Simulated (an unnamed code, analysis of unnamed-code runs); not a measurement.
# N_i (4-fold void) in AlN (F-43m), charge −1

Aim: the structure, spin and electronic states of N_i (4-fold void) in AlN (F-43m) with charge −1. The model is a cell of 54 host atoms with 1 N put in.

Calculated with the unnamed code; plane-wave PAW DFT, PBE; relaxation and single points of a defect supercell at fixed charge in a uniform background.

## 1. The starting structure

The cell holds 55 atoms: 27 Al and 28 N. Its edges and angles: a = 9.339 Å, b = 9.339 Å, c = 9.339 Å, α = 60.0°, β = 60.0°, γ = 60.0°. It derives from AlN (space group F-43m). Nearest the centre at fractional (0.250, 0.917, 0.250): N55 at 0.00 Å, Al21 at 1.91 Å, Al3 at 1.91 Å, Al19 at 1.91 Å, Al33 at 1.91 Å, N20 at 2.20 Å, N4 at 2.20 Å, N2 at 2.20 Å. The cell carries charge −1.

As a file:

```xyz
55
Lattice="0.0000 6.6037 6.6037 6.6037 0.0000 6.6037 6.6037 6.6037 0.0000" Properties=species:S:1:pos:R:3 pbc="T T T"
Al    0.0000    0.0000    0.0000
N     1.1006    1.1006    1.1006
Al    2.2012    2.2012    0.0000
N     3.3019    3.3019    1.1006
Al    4.4025    4.4025    0.0000
N     5.5031    5.5031    1.1006
Al    2.2012    0.0000    2.2012
N     3.3019    1.1006    3.3019
Al    4.4025    2.2012    2.2012
N     5.5031    3.3019    3.3019
Al    6.6037    4.4025    2.2012
N     7.7044    5.5031    3.3019
Al    4.4025    0.0000    4.4025
N     5.5031    1.1006    5.5031
Al    6.6037    2.2012    4.4025
N     7.7044    3.3019    5.5031
Al    8.8050    4.4025    4.4025
N     9.9056    5.5031    5.5031
Al    0.0000    2.2012    2.2012
N     1.1006    3.3019    3.3019
Al    2.2012    4.4025    2.2012
N     3.3019    5.5031    3.3019
Al    4.4025    6.6037    2.2012
N     5.5031    7.7044    3.3019
Al    2.2012    2.2012    4.4025
N     3.3019    3.3019    5.5031
Al    4.4025    4.4025    4.4025
N     5.5031    5.5031    5.5031
Al    6.6037    6.6037    4.4025
N     7.7044    7.7044    5.5031
Al    4.4025    2.2012    6.6037
N     5.5031    3.3019    7.7044
Al    6.6037    4.4025    6.6037
N     7.7044    5.5031    7.7044
Al    8.8050    6.6037    6.6037
N     9.9056    7.7044    7.7044
Al    0.0000    4.4025    4.4025
N     1.1006    5.5031    5.5031
Al    2.2012    6.6037    4.4025
N     3.3019    7.7044    5.5031
Al    4.4025    8.8050    4.4025
N     5.5031    9.9056    5.5031
Al    2.2012    4.4025    6.6037
N     3.3019    5.5031    7.7044
Al    4.4025    6.6037    6.6037
N     5.5031    7.7044    7.7044
Al    6.6037    8.8050    6.6037
N     7.7044    9.9056    7.7044
Al    4.4025    4.4025    8.8050
N     5.5031    5.5031    9.9056
Al    6.6037    6.6037    8.8050
N     7.7044    7.7044    9.9056
Al    8.8050    8.8050    8.8050
N     9.9056    9.9056    9.9056
N     7.7044    3.3019    7.7044
```

The host's dielectric constants go in as inputs: 4.64 for the electrons alone, 8.51 with the ions, computed on the host (DFPT, PBEsol, on the r2SCAN cell), and a cell off the functional's own equilibrium shifts the ionic part.

The cell's shortest repeat is 9.3 Å.

## 2. Relaxation, PBE

Random displacements of about 0.05 Å break the site symmetry at the start, so that the relaxation can reach a distorted minimum if there is one. Forces are taken at the zone centre alone. The cell holds 1 electron more than the neutral one, with a uniform background that keeps it neutral on the whole.

qm1.relax_smeared/input.yaml

```yaml
crystal:
  lattice:
    - [0.0, 2.20124979, 2.20124979]
    - [2.20124979, 0.0, 2.20124979]
    - [2.20124979, 2.20124979, 0.0]
  atoms:
    - { symbol: Al, position: [0.0, 0.0, 0.0] }
    - { symbol: "N", position: [0.25, 0.25, 0.25] }
  supercell: [3, 3, 3]
  defects: [{ interstitial: { symbol: "N", position: [0.25, 0.916667, 0.25] } }]
total_charge: -1
basis:
  ecutwfc: 420
  xc_grid: 2
hamiltonian:
  xc: pbe
  pseudopotentials: { kind: paw, paw: { folder: soft_1 } }
kpoints:
  mp_grid: { grid: [1, 1, 1] }
scf:
  occupations: { method: fermi_dirac, width: 0.01 }
  max_iter: 80
output:
  forces: true
  charged_corrections: { epsilon: 4.64, static_epsilon: 8.51 }
relax:
  f_tol: 0.01
  max_steps: 80
  random_displacement: { amplitude: 0.05, seed: 5401 }
checkpoint:
  write: "../qm1.relax_smeared.run"
  compress: false
  write_wavefunctions: true
  write_every: 100000
```

Run with:

```sh
$ dft run input.yaml --threads 4 --pin off --max-ram 7536MiB --backend cpu --events-out ev --progress --plain --runs-dir out
```

Numbers of over 12 decimals in the logs are rounded to 6 here.

What it wrote:

```text
[... repeated set-up lines and file paths are left out, and long positions are rounded to six places ...]
Engine: dft, aarch64-unknown-linux-gnu
Pseudopotentials: kind: paw
Pseudopotential: Al, paw, valence charge 3, recommended cutoff 420 eV (normal), soft_1/Al.paw
Pseudopotential: N, paw, valence charge 5, recommended cutoff 420 eV (normal), soft_1/N.paw
Functional definition: PBE
  parameter kappa = 0.804
  parameter beta = 0.066725
  exchange = pbe_x(kappa = kappa, mu = beta*pi^2/3)
  correlation = pbe_c(beta = beta)
Crystal: 55 atoms, lattice volume = 575.972 Å³
Basis set: ecut = 420 eV, 11191 PW (Γ), exchange–correlation on 128×128×128 points (8 copies of the dense FFT grid, shifted against one another)
Bands: 166, of which v1, the nominal top of the filled ones, is band 111 counted from 1 (110 counted from 0)
Symmetry: 1 space group operations
k-points: 1
Non-local potential: Al, projectors of the file, l = 0: 2, l = 1: 2, l = 2: 1
Non-local potential: N, projectors of the file, l = 0: 2, l = 1: 2, l = 2: 1
PAW form: soft (Blöchl's): semilocal exchange-correlation on the pseudo side does not see the compensation charge
PAW one-centre angular grid: Al, 110 points (default); XC on 64 Gauss nodes
PAW one-centre angular grid: N, 110 points (default); XC on 64 Gauss nodes
Initial density: superposition of atomic densities (chi_scale 0.1, normalization cell, long waves kept (reshape's long-wave potential 0.15 eV rms))
Initial wavefunctions: pseudopotential atomic-orbital guess
Functional: x = pbe(κ = 0.804, μ = 0.219515), c = pbe(β = 0.066725)
SCF iter   1: F=—  HF=-25352.000174 eV  |F-HF|=—  |Δ(HF+E_count)|=         —  Δρ=1.36e-1  dr2=1.30e2  ethr=3.10e-3  ⟨swp⟩=6.0  Hψ=682  notcnv=0  defer=28
preconditioner: auto → Resta (q_TF=auto, 2.327 Å⁻¹)  ε∞=3.7  [insulator: Δε(μ)=0.198 eV  Ē_g=13.932 eV  σ=0.010 eV  W_gap=1.00  n_scr=112 (ndim 8)  ℏωp=23.1 eV  f_vac=0.000  D(μ)=0.02/eV (n_scr^D=0)  ε∞_Penn≈3.7]
SCF iter   2: F=—  HF=-25318.387645 eV  |F-HF|=—  |Δ(HF+E_count)|=    3.36e1  Δρ=5.80e-2  dr2=1.99e1  ethr=3.10e-3  ⟨swp⟩=3.0  Hψ=318  notcnv=0  defer=47
SCF iter   3: F=—  HF=-25314.906469 eV  |F-HF|=—  |Δ(HF+E_count)|=    3.48e0  Δρ=3.88e-2  dr2=5.78e0  ethr=3.10e-3  ⟨swp⟩=2.0  Hψ=237  notcnv=0  defer=47
SCF iter   4: F=—  HF=-25314.155037 eV  |F-HF|=—  |Δ(HF+E_count)|=   7.51e-1  Δρ=2.91e-2  dr2=3.09e0  ethr=2.60e-3  ⟨swp⟩=2.0  Hψ=192  notcnv=0  defer=47
SCF iter   5: F=—  HF=-25314.098800 eV  |F-HF|=—  |Δ(HF+E_count)|=   5.62e-2  Δρ=2.48e-2  dr2=1.98e0  ethr=1.39e-3  ⟨swp⟩=2.0  Hψ=204  notcnv=0  defer=47
SCF iter   6: F=—  HF=-25314.192282 eV  |F-HF|=—  |Δ(HF+E_count)|=   9.35e-2  Δρ=2.88e-2  dr2=3.51e0  ethr=8.92e-4  ⟨swp⟩=1.0  Hψ=119  notcnv=0  defer=47
SCF iter   7: F=—  HF=-25314.002447 eV  |F-HF|=—  |Δ(HF+E_count)|=   1.90e-1  Δρ=1.66e-2  dr2=1.13e0  ethr=8.92e-4  ⟨swp⟩=1.0  Hψ=191  notcnv=0  defer=47
SCF iter   8: F=—  HF=-25313.958808 eV  |F-HF|=—  |Δ(HF+E_count)|=   4.36e-2  Δρ=1.59e-2  dr2=1.04e0  ethr=5.10e-4  ⟨swp⟩=1.0  Hψ=119  notcnv=0  defer=47
SCF iter   9: F=—  HF=-25313.951387 eV  |F-HF|=—  |Δ(HF+E_count)|=   7.42e-3  Δρ=2.02e-2  dr2=1.68e0  ethr=4.70e-4  ⟨swp⟩=1.0  Hψ=119  notcnv=0  defer=47
SCF iter  10: F=—  HF=-25313.940552 eV  |F-HF|=—  |Δ(HF+E_count)|=   1.08e-2  Δρ=1.96e-2  dr2=1.51e0  ethr=4.70e-4  ⟨swp⟩=1.0  Hψ=119  notcnv=0  defer=47
SCF iter  11: F=—  HF=-25313.928628 eV  |F-HF|=—  |Δ(HF+E_count)|=   1.19e-2  Δρ=1.53e-2  dr2=9.16e-1  ethr=4.70e-4  ⟨swp⟩=1.0  Hψ=119  notcnv=0  defer=47
SCF iter  12: F=—  HF=-25313.926019 eV  |F-HF|=—  |Δ(HF+E_count)|=   2.61e-3  Δρ=7.54e-3  dr2=2.44e-1  ethr=4.13e-4  ⟨swp⟩=1.0  Hψ=119  notcnv=0  defer=47
SCF iter  13: F=—  HF=-25313.912351 eV  |F-HF|=—  |Δ(HF+E_count)|=   1.37e-2  Δρ=6.66e-3  dr2=1.82e-1  ethr=1.10e-4  ⟨swp⟩=1.0  Hψ=191  notcnv=0  defer=47
SCF iter  14: F=—  HF=-25313.911354 eV  |F-HF|=—  |Δ(HF+E_count)|=   9.97e-4  Δρ=4.44e-3  dr2=8.02e-2  ethr=8.19e-5  ⟨swp⟩=1.0  Hψ=119  notcnv=0  defer=47
SCF iter  15: F=—  HF=-25313.912374 eV  |F-HF|=—  |Δ(HF+E_count)|=   1.02e-3  Δρ=6.22e-3  dr2=1.48e-1  ethr=3.61e-5  ⟨swp⟩=1.0  Hψ=119  notcnv=0  defer=47
SCF iter  16: F=—  HF=-25313.911112 eV  |F-HF|=—  |Δ(HF+E_count)|=   1.26e-3  Δρ=4.62e-3  dr2=8.30e-2  ethr=3.61e-5  ⟨swp⟩=1.0  Hψ=119  notcnv=0  defer=47
SCF iter  17: F=—  HF=-25313.909912 eV  |F-HF|=—  |Δ(HF+E_count)|=   1.20e-3  Δρ=1.96e-3  dr2=1.31e-2  ethr=3.61e-5  ⟨swp⟩=1.0  Hψ=119  notcnv=0  defer=47
SCF iter  18: F=—  HF=-25313.909928 eV  |F-HF|=—  |Δ(HF+E_count)|=   1.56e-5  Δρ=2.18e-3  dr2=1.86e-2  ethr=5.89e-6  ⟨swp⟩=1.0  Hψ=119  notcnv=0  defer=47
SCF iter  19: F=—  HF=-25313.909622 eV  |F-HF|=—  |Δ(HF+E_count)|=   3.06e-4  Δρ=7.41e-4  dr2=1.42e-3  ethr=5.89e-6  ⟨swp⟩=1.0  Hψ=119  notcnv=0  defer=47
SCF iter  20: F=—  HF=-25313.910250 eV  |F-HF|=—  |Δ(HF+E_count)|=   6.28e-4  Δρ=2.73e-4  dr2=3.06e-4  ethr=6.39e-7  ⟨swp⟩=1.0  Hψ=119  notcnv=0  defer=47
SCF iter  21: F=—  HF=-25313.910245 eV  |F-HF|=—  |Δ(HF+E_count)|=   4.87e-6  Δρ=1.19e-4  dr2=3.55e-5  ethr=1.38e-7  ⟨swp⟩=1.0  Hψ=119  notcnv=0  defer=47
SCF iter  22: F=—  HF=-25313.910244 eV  |F-HF|=—  |Δ(HF+E_count)|=   1.13e-6  Δρ=3.20e-5  dr2=3.01e-6  ethr=1.60e-8  ⟨swp⟩=1.0  Hψ=119  notcnv=0  defer=47
SCF iter  23: F=-25313.910242 eV  HF=-25313.910244 eV  |F-HF|=1.31e-6  |Δ(HF+E_count)|=   3.47e-8  Δρ=2.03e-5  dr2=1.75e-6  ethr=1.13e-9  ⟨swp⟩=2.0  Hψ=282  notcnv=0
SCF 1 converged in 23 iterations: F = -25313.910242 eV  dr2 = 1.75e-6
  greatest PAW one-centre occupation: 0.849 electrons in one spin orbital (limit 2), on the N atom at site 54 (counted from 0), in its partial waves of l = 0
relax step   1: F+E_penalty+E_count = -25313.91024244 eV  Δ(F+E_penalty+E_count) = +0.000e0 eV  max|allowed force component| = 3.723e0 eV/Å  Δτ_max = 0.0000 Å  (23 SCF iters, dr2 threshold 2.50e-6 eV, accepted)
[... the SCF cycles and remarks between the steps are left out from here to the last step ...]
relax step   2: F+E_penalty+E_count = -25315.88314210 eV  Δ(F+E_penalty+E_count) = -1.973e0 eV  max|allowed force component| = 2.157e0 eV/Å  Δτ_max = 0.1167 Å  (15 SCF iters, dr2 threshold 1.00e-4 eV, accepted)
relax step   3: F+E_penalty+E_count = -25317.31109787 eV  Δ(F+E_penalty+E_count) = -1.428e0 eV  max|allowed force component| = 1.137e0 eV/Å  Δτ_max = 0.2000 Å  (6 SCF iters, dr2 threshold 1.00e-4 eV, accepted)
relax step   4: F+E_penalty+E_count = -25317.44891117 eV  Δ(F+E_penalty+E_count) = -1.378e-1 eV  max|allowed force component| = 7.571e-1 eV/Å  Δτ_max = 0.0542 Å  (6 SCF iters, dr2 threshold 1.00e-4 eV, accepted)
[...]
relax step  14: F+E_penalty+E_count = -25318.33430931 eV  Δ(F+E_penalty+E_count) = -1.745e-2 eV  max|allowed force component| = 9.352e-2 eV/Å  Δτ_max = 0.0160 Å  (5 SCF iters, dr2 threshold 5.28e-6 eV, accepted)
relax step  15: F+E_penalty+E_count = -25318.33720476 eV  Δ(F+E_penalty+E_count) = -2.895e-3 eV  max|allowed force component| = 1.025e-1 eV/Å  Δτ_max = 0.0374 Å  (6 SCF iters, dr2 threshold 9.05e-7 eV, accepted)
relax step  16: F+E_penalty+E_count = -25318.34739603 eV  Δ(F+E_penalty+E_count) = -1.019e-2 eV  max|allowed force component| = 2.068e-1 eV/Å  Δτ_max = 0.0712 Å  (6 SCF iters, dr2 threshold 1.09e-6 eV, accepted)
relax step  17: F+E_penalty+E_count = -25318.37967596 eV  Δ(F+E_penalty+E_count) = -3.228e-2 eV  max|allowed force component| = 3.774e-1 eV/Å  Δτ_max = 0.1183 Å  (6 SCF iters, dr2 threshold 4.28e-5 eV, accepted)
relax step  18: F+E_penalty+E_count = -25318.35521878 eV  Δ(F+E_penalty+E_count) = +2.446e-2 eV  max|allowed force component| = 1.013e0 eV/Å  Δτ_max = 0.1999 Å  (6 SCF iters, dr2 threshold 1.00e-4 eV, rejected (line search))
relax step  19: F+E_penalty+E_count = -25318.43018848 eV  Δ(F+E_penalty+E_count) = -5.051e-2 eV  max|allowed force component| = 2.361e-1 eV/Å  Δτ_max = 0.1000 Å  (8 SCF iters, accepted)
relax step  20: F+E_penalty+E_count = -25318.43956312 eV  Δ(F+E_penalty+E_count) = -9.375e-3 eV  max|allowed force component| = 1.054e-1 eV/Å  Δτ_max = 0.1000 Å  (6 SCF iters, dr2 threshold 2.18e-5 eV, accepted)
relax step  21: F+E_penalty+E_count = -25318.45414732 eV  Δ(F+E_penalty+E_count) = -1.458e-2 eV  max|allowed force component| = 1.428e-1 eV/Å  Δτ_max = 0.1179 Å  (7 SCF iters, dr2 threshold 2.22e-6 eV, accepted)
relax step  22: F+E_penalty+E_count = -25318.46968331 eV  Δ(F+E_penalty+E_count) = -1.554e-2 eV  max|allowed force component| = 3.754e-1 eV/Å  Δτ_max = 0.1164 Å  (6 SCF iters, dr2 threshold 4.07e-6 eV, accepted)
relax step  23: F+E_penalty+E_count = -25318.54082585 eV  Δ(F+E_penalty+E_count) = -7.114e-2 eV  max|allowed force component| = 3.861e-1 eV/Å  Δτ_max = 0.2000 Å  (6 SCF iters, dr2 threshold 1.00e-4 eV, accepted)
relax step  24: F+E_penalty+E_count = -25318.57476054 eV  Δ(F+E_penalty+E_count) = -3.393e-2 eV  max|allowed force component| = 2.482e-1 eV/Å  Δτ_max = 0.1926 Å  (6 SCF iters, dr2 threshold 1.00e-4 eV, accepted)
relax step  25: F+E_penalty+E_count = -25318.72566945 eV  Δ(F+E_penalty+E_count) = -1.509e-1 eV  max|allowed force component| = 9.240e-1 eV/Å  Δτ_max = 0.2000 Å  (6 SCF iters, dr2 threshold 2.55e-5 eV, accepted)
relax step  26: F+E_penalty+E_count = -25319.04688444 eV  Δ(F+E_penalty+E_count) = -3.212e-1 eV  max|allowed force component| = 1.388e0 eV/Å  Δτ_max = 0.2000 Å  (6 SCF iters, dr2 threshold 1.00e-4 eV, accepted)
relax step  27: F+E_penalty+E_count = -25319.19361833 eV  Δ(F+E_penalty+E_count) = -1.467e-1 eV  max|allowed force component| = 7.864e-2 eV/Å  Δτ_max = 0.1356 Å  (5 SCF iters, dr2 threshold 1.00e-4 eV, accepted)
relax step  28: F+E_penalty+E_count = -25319.19647906 eV  Δ(F+E_penalty+E_count) = -2.861e-3 eV  max|allowed force component| = 1.869e-2 eV/Å  Δτ_max = 0.0110 Å  (6 SCF iters, dr2 threshold 3.87e-7 eV, accepted)
SCF iter   1: F=—  HF=-25319.196282 eV  |F-HF|=—  |Δ(HF+E_count)|=         —  Δρ=1.50e-4  dr2=1.00e-4  ethr=3.72e-7  ⟨swp⟩=4.0  Hψ=388  notcnv=0  defer=48
SCF iter   2: F=—  HF=-25319.196241 eV  |F-HF|=—  |Δ(HF+E_count)|=   4.13e-5  Δρ=7.70e-5  dr2=2.78e-5  ethr=4.51e-8  ⟨swp⟩=2.0  Hψ=192  notcnv=0  defer=48
SCF iter   3: F=—  HF=-25319.196604 eV  |F-HF|=—  |Δ(HF+E_count)|=   3.64e-4  Δρ=2.82e-5  dr2=4.04e-6  ethr=1.25e-8  ⟨swp⟩=2.0  Hψ=205  notcnv=0  defer=48
SCF iter   4: F=—  HF=-25319.196603 eV  |F-HF|=—  |Δ(HF+E_count)|=   8.45e-7  Δρ=6.50e-6  dr2=1.75e-7  ethr=1.82e-9  ⟨swp⟩=2.0  Hψ=229  notcnv=0  defer=48
SCF iter   5: F=-25319.196603 eV  HF=-25319.196603 eV  |F-HF|=2.14e-8  |Δ(HF+E_count)|=   2.16e-8  Δρ=2.25e-6  dr2=2.98e-8  ethr=4.50e-11  ⟨swp⟩=4.0  Hψ=475  notcnv=0
SCF 29 converged in 5 iterations: F = -25319.196603 eV  dr2 = 2.98e-8
relax step  29: F+E_penalty+E_count = -25319.19660341 eV  Δ(F+E_penalty+E_count) = -1.243e-4 eV  max|allowed force component| = 5.464e-3 eV/Å  Δτ_max = 0.0017 Å  (5 SCF iters, accepted)
NSCF: frozen V_eff on 1 k-points
the band table was solved once a step of the walk had ended and its energy, with any forces and stress, was formed, with the checks that follow a solve (879 applications of the Hamiltonian). They found nothing against the state; [...]
SCF converged after 5 iterations
Free energy (F): -25319.196603 eV
Harris-Foulkes:  -25319.196603 eV  (|F-HF|=2.14e-8)
Internal energy: -25319.196603 eV  (E = F + TS)
E sigma→0 (E₀):  -25319.196603 eV
Fermi energy:    9.682529 eV
--- Per-component energies (eV) ---
  E_band       = 430.274605
  E_kinetic    = 4388.774717
  E_local      = -6002.919349  (includes V_loc(G=0)·N_el)
  E_nonlocal   = 1235.498537
  E_hartree    = 2228.269974
  E_xc         = -2742.293038
  E_vxc        = -2975.031421  (∫ρ·V_xc dr)
  E_paw        = -16272.281193  (= ΣΔE_a)
  E_vpaw       = -672.609679  (= ΣTr[D̂ρ^β])
  E_aug_tail   = 0.024267  (compensation charges beyond the density's cutoff)
  E_ewald      = -8154.270518
  E_smearing   = -0.000000  (= −TS)
  E_closure    = -0.000000  (closes the sum)
  E_deformation_potential = -17.003919  (in the stress; not in F)
  Σ components = -25319.196603   (vs F -25319.196603, Δ=0.00e0)
--- Forces (eV/Å), atoms counted from 1 ---
  atom   1  Al    -0.00102120    -0.00013580     0.00013495
  atom   2  N      0.00083482    -0.00079595     0.00089982
  atom   3  Al    -0.00111706     0.00028554    -0.00082289
  atom   4  N     -0.00013119    -0.00004260    -0.00038451
  [... 11 atoms left out ...]
  atom  16  N      0.00095718    -0.00449954     0.00402340
  [... 2 atoms left out ...]
  atom  19  Al    -0.00097044    -0.00012138     0.00025454
  atom  20  N     -0.00008048    -0.00063659    -0.00033673
  atom  21  Al    -0.00018695     0.00061232     0.00052378
  [... 11 atoms left out ...]
  atom  33  Al    -0.00115052     0.00161691     0.00081752
  atom  34  N     -0.00001217    -0.00037858     0.00065818
  [... 20 atoms left out ...]
  atom  55  N      0.00163656     0.00490835    -0.00546538
  max |Σ_I F_I| component: 5.38e-5 eV/Å
--- Charged-cell corrections in eV (Makov–Payne, q = -1.000 e, ε = 8.510) ---
  F (periodic)     = -25319.196603  (uncorrected; the corrections below are reported, never added to it)
  E_corr1          = +0.293696  (monopole, q²α_M/2εL)
  F Makov-Payne    = -25318.902907  (F + E_corr1; no measured alignment; for a localised charge, not one spread in a band: unchecked)
  no potential alignment in this run, which stands beside a crystal: run the host's input off dft write-host-input, and read the two finished runs by dft place-levels (neither reads a slab, a wire or a sheet, whose cell leaves a vacuum)
--- Band table (eV) ---
  k-point 0: bands = ["-9.5258", "-7.8571", "-6.6864", "-6.6761", [... 158 left out ...] "17.4537", "17.6341", "17.9530", "18.2095"]
--- Relaxed structure (29 steps of the walk, 28 accepted, 0 SCFs on fresh bases) ---
  F+E_penalty+E_count = -25319.19660341 eV   max|allowed force component| = 5.464e-3 eV/Å
  atoms:
    - { symbol: Al, position: [0.005281, 0.001530, -0.001045] }
    - { symbol: N, position: [0.085406, 0.099671, 0.068415] }
    - { symbol: Al, position: [-0.006950, 0.036886, 0.315924] }
    - { symbol: N, position: [0.082427, 0.092610, 0.415678] }
    [... 11 atoms left out ...]
    - { symbol: N, position: [0.100218, 0.659610, 0.478863] }
    [... 2 atoms left out ...]
    - { symbol: Al, position: [0.333132, 0.001531, -0.001048] }
    - { symbol: N, position: [0.417201, 0.086809, 0.081080] }
    - { symbol: Al, position: [0.332803, 0.003125, 0.330974] }
    [... 11 atoms left out ...]
    - { symbol: Al, position: [0.330062, 0.669917, 0.329911] }
    - { symbol: N, position: [0.415807, 0.754037, 0.414055] }
    [... 20 atoms left out ...]
    - { symbol: N, position: [0.100215, 0.818901, 0.319577] }
```

Elapsed: 68 s, on 4 threads of Arm Neoverse V1, shared host; peak memory 0.65 GiB; 4.1 min of CPU time.

The steps of the relaxation (22 of 29):

```
step  energy less that of the first step (eV)  largest force component (eV/Å)
   1                                   0.0000                          3.7230
   2                                  -1.9729                          2.1572
   4                                  -3.5387                          0.7571
   5                                  -3.5720                          0.3103
   6                                  -3.5898                          0.2721
   8                                  -3.6086                          0.6137
   9                                  -3.7305                          1.4088
  10                                  -4.1044                          1.3903
  12                                  -4.3991                          0.3905
  13                                  -4.4066                          0.2906
  14                                  -4.4241                          0.0935
  16                                  -4.4372                          0.2068
  17                                  -4.4694                          0.3774
  18                                  -4.4450                          1.0131
  20                                  -4.5293                          0.1055
  21                                  -4.5439                          0.1428
  22                                  -4.5594                          0.3754
  24                                  -4.6645                          0.2482
  25                                  -4.8154                          0.9240
  26                                  -5.1366                          1.3878
  28                                  -5.2862                          0.0187
  29                                  -5.2864                          0.0055
```

Relaxation step 18 was tried and not accepted.

The atoms that moved most (Å, from the sites as typed, ahead of the random displacement, the mean shift of all atoms taken out):

```
atom      dx      dy      dz  length
 N55  -0.193  -0.526  -1.635   1.728
 N16  -0.193   0.526  -0.486   0.741
 Al3   0.122  -0.157   0.197   0.280
Al17   0.122   0.157  -0.117   0.231
  N2   0.003  -0.081   0.121   0.146
 N12   0.003   0.081  -0.041   0.091
Al15  -0.008   0.041   0.081   0.091
 N32  -0.056  -0.001   0.058   0.081
```

The largest force component ends at 0.0055 eV/Å, within the tolerance of 0.01 eV/Å. The energy fell by 5.29 eV, counted from the randomly displaced start.

Neighbours of N55 at the end:

```
atom  distance (Å)
 N16         1.488
 Al3         1.753
Al33         1.908
Al15         1.908
  N2         2.492
 N32         2.721
 N14         2.721
Al17         2.893
Al19         2.949
 Al1         2.949
```

Among the atoms that came to bonding distance: N16–N55 1.49 Å (from 2.20).

(Continued in part 2 of 2.)

[Logs are printed without paths, hosts, clocks, repeated set-up lines and the standing remarks that a program may print on its own settings, such as how far it seeks lower states.]

[Hosts, paths, dates, database ids (printed as entryN), source tags and the programs' standing remarks are cut or masked in the printed files.]

[A defect's name tells the site on which it was built; relaxed atoms can leave that site.]

[For some hosts the program warned that the k-mesh of the response run may be too coarse for force constants and the static dielectric constant; such warnings are not shown here.]
